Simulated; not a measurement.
# Where H_Al puts its levels in the gap of AlH3 (R-3c), part 2 of 2

Wanted: the transition levels of a antisite in AlH3 (R-3c), from a cell of 64 host atoms with 1 Al taken out and 1 H put in.

Place-levels on LDA runs: charge-transition levels and formation energies with image-charge correction and potential alignment at the atomic sites.

So far. Step 3 (place-levels, LDA): Under LDA the gap is 2.28 eV, (+2/+1) 2.30 (outside the gap) (with band filling), (+1/0) 1.09 (with band filling), (0/−1) 3.27 (outside the gap) (with band filling), (−1/−2) 1.89 (with band filling) eV; the steps are inverted, so the lowest state changes at (+2/0) 1.70 eV.

## 4. Levels against the band edges, r2SCAN

Level of this step: place-levels on r2SCAN runs: charge-transition levels and formation energies with image-charge correction and potential alignment at the atomic sites.

r2SCAN on the same structure is run to see how far the result rests on the functional, though not on the errors that semilocal functionals share; the sampling changes too, to the zone centre alone, so differences hold both changes.

qm2.r2scan/input.yaml

```yaml
crystal:
  checkpoint: "../qm2.relax.run"
  host: checkpoint
total_charge: -2
basis:
  ecutwfc: 500
  xc_grid: 2
hamiltonian:
  xc: r2scan
kpoints:
  mp_grid: { grid: [1, 1, 1] }
scf:
  occupations: { method: fermi_dirac, width: 0.01 }
  max_iter: 60
output:
  forces: true
  eigenvalues: true
  charged_corrections:
    epsilon: [5.15, 5.15, 5.35]
    static_epsilon: [11.67, 11.67, 14.54]
    defect_position: [0.5, 0.5, 0.5]
checkpoint:
  write: "../qm2.r2scan.run"
  compress: false
  write_wavefunctions: false
  write_every: 100000
```

Elapsed: 7.7 s, on 2 threads of Arm Neoverse V2, shared host; peak memory 0.76 GiB.

levels.r2scan.yaml

```yaml
host:
  run: host.r2scan.run
states: [qm2.r2scan.run, qm1_M1.r2scan.run, q0.r2scan.run, qp1_M1.r2scan.run, qp2.r2scan.run]
geometry_from:
  qm2.r2scan.run: qm2.relax.run
  qm1_M1.r2scan.run: qm1_M1.relax_smeared.run
  q0.r2scan.run: q0.relax_smeared.run
  qp1_M1.r2scan.run: qp1_M1.relax_smeared.run
  qp2.r2scan.run: qp2.relax.run
  host.r2scan.run: host.relax.run
chemical_potentials:
  Al:
    energy: -540.416008
    dataset: <sha256 of the dataset>
  H:
    energy: -15.945667
    dataset: "<sha256 of the dataset>"
```

Command:

```bash
$ dft place-levels levels.r2scan.yaml -- --threads 2 --pin off --max-ram 3768MiB
```

Numbers of over 12 decimals in the logs are rounded to 6 here.

Output:

```text
(+2/+1) 2.753 eV above the valence edge, 0.542 eV under the conduction edge; not on the lower envelope
[...]
(0/-1) 3.809 eV above the valence edge, in the conduction band; not on the lower envelope
(-1/-2) 2.094 eV above the valence edge, 1.200 eV under the conduction edge; not on the lower envelope
[...]
formation energy of charge +2: -0.863 eV with the Fermi level at the valence edge
formation energy of charge +1: +1.890 eV with the Fermi level at the valence edge
formation energy of charge 0: +3.218 eV with the Fermi level at the valence edge
formation energy of charge -1: +7.027 eV with the Fermi level at the valence edge
formation energy of charge -2: +9.121 eV with the Fermi level at the valence edge
  edges by r2scan, gap 3.295 eV; the host is sampled to repeats of 8.59 Å
[... the lines on each state left out ...]
```

It took 0.22 s on 2 threads.

Under r2SCAN the gap is 3.29 eV, (+2/+1) 2.75, (+1/0) 1.33, (0/−1) 3.81 (outside the gap), (−1/−2) 2.09 eV; the steps are inverted, so the lowest state changes at (+2/0) 2.04 eV; the steps are inverted, so the lowest state changes at (0/−2) 2.95 eV; the stage before (LDA, at other k-points) gave a gap of 2.28 eV and levels within 0.54 eV of these.

## 5. A changed set-up

In this try the input is made faulty on purpose, to show what that does.

A choice is tested by changing it alone.

levels.try0.yaml is levels.point.yaml with these lines changed:

```diff
+epsilon: 1.0001
+static_epsilon: 1.0001
```

Command:

```bash
$ dft place-levels levels.try0.yaml -- --threads 2 --pin off --max-ram 3768MiB
```

Output:

```text
(+2/+1) 0.129 eV beneath the valence edge (-2.514 eV without the band-filling correction), in the valence band; not on the lower envelope
(+1/0) 0.885 eV beneath the valence edge, in the valence band; not on the lower envelope
[...]
(+2/0) 0.507 eV beneath the valence edge (-1.699 eV without the band-filling correction), in the valence band: charges between them are lowest nowhere
formation energy of charge +2: +3.817 eV with the Fermi level at the valence edge
formation energy of charge +1: +3.688 eV with the Fermi level at the valence edge
formation energy of charge 0: +2.803 eV with the Fermi level at the valence edge
formation energy of charge -1: +6.071 eV with the Fermi level at the valence edge
formation energy of charge -2: +10.665 eV with the Fermi level at the valence edge
  edges by lda, gap 2.283 eV; the host is sampled to repeats of 17.18 Å
[... the lines on each state left out ...]
```

The job ended after 0.22 s (2 threads of Arm Neoverse V2, shared host).

The change: no screening of the image charge.

Levels in eV above the valence top; the changed ones are not the defect's:

```csv
,gap (eV),(+2/+1),(+1/0),(0/−1),(−1/−2)
changed,2.28,-0.13,-0.88,3.27,4.59
as set up,2.28,2.30,1.09,3.27,1.89
```

The largest shift is 2.70 eV, band-filling terms included.

## 6. Side by side

Levels between neighbouring charges, in eV above each run's own valence top:

```csv
,gap (eV),(+2/+1),(+1/0),(0/−1),(−1/−2),CPU time a state at this stage (restarts are quicker than cold starts)
"LDA, 2×2×2 shifted mesh",2.28,2.30,1.09,3.27,1.89,69 s
"r2SCAN on LDA structures, zone centre alone",3.29,2.75,1.33,3.81,2.09,32 s
```

## 7. Outcome

```yaml
gap_of_the_host: 2.28 eV (LDA)
level_plus_2_plus_1: 2.30 eV above the valence top, past the conduction bottom, not a change between lowest states (2.58 eV above the valence top without the band-filling term)
level_plus_1_over_0: 1.09 eV above the valence top, not a change between lowest states (0.81 eV above the valence top without the band-filling term)
level_0_minus_1: 3.27 eV above the valence top, past the conduction bottom, not a change between lowest states (3.35 eV above the valence top without the band-filling term)
level_minus_1_minus_2: 1.89 eV above the valence top, not a change between lowest states (1.81 eV above the valence top without the band-filling term)
level_plus_2_over_0: 1.70 eV above the valence top
lowest_of_the_charges_placed_just_above_the_valence_top_0p02_ev: +2
lowest_of_the_charges_placed_just_below_the_conduction_bottom_0p02_ev: 0
lowest_formation_energy_at_mid_gap_of_the_charges_run_al_rich: 1.87 eV
lowest_formation_energy_at_mid_gap_of_the_charges_run_h_rich: 1.17 eV
```

What this shows: Of the charges placed (−2, −1, 0, +1 and +2), the lowest changes at 1.70 eV (+2/0) above the valence top, in a gap of 2.28 eV. (+2/0) passes over charge +1, which lies 0.60 eV above the two there; a lower structure or spin state of it, if missed, would change that. Charges above +2 were not placed, so these runs say nothing of levels that involve them. States placed: +2 at 0 μB; +1 at 1 μB; 0 at 0 μB; −1 at 1 μB; −2 at 0 μB. Other spin states or structures, where not listed, weren't placed. The program finds carriers beyond a band edge of the host and adds a band-filling term at charge −1 (-0.09 eV) and +1 (-0.28 eV); steps to such a charge show no bound level, and a defect level inside a band would be read the same way. Corrections reach 1.5 eV, so the cell is small for these charges and their levels are rough. At charge −2, −1, 0, +1 and +2 the atom put in ends up to 1.7 Å from its starting place, so the name tells the start alone and the levels can join different sites. The program doubts the alignment of potentials for at least one state, a sign that the cell is small. Keep in mind: the images are only 8.6 Å apart; LDA makes the gap too small and tends to spread out bound carriers; force components of up to 0.27 eV/Å remain in a run at the final settings.

[Logs are printed without paths, hosts, clocks, repeated set-up lines and the standing remarks that a program may print on its own settings, such as how far it seeks lower states.]

[Hosts, paths, dates, database ids (printed as entryN), source tags and the programs' standing remarks are cut or masked in the printed files.]

[Where a table of states has a column of steps, it counts the stored structures, which are thinned; the runs took as many ionic steps or more.]

[A defect's name tells the site on which it was built; relaxed atoms can leave that site.]

[For some hosts the program warned that the k-mesh of the response run may be too coarse for force constants and the static dielectric constant; such warnings are not shown here.]
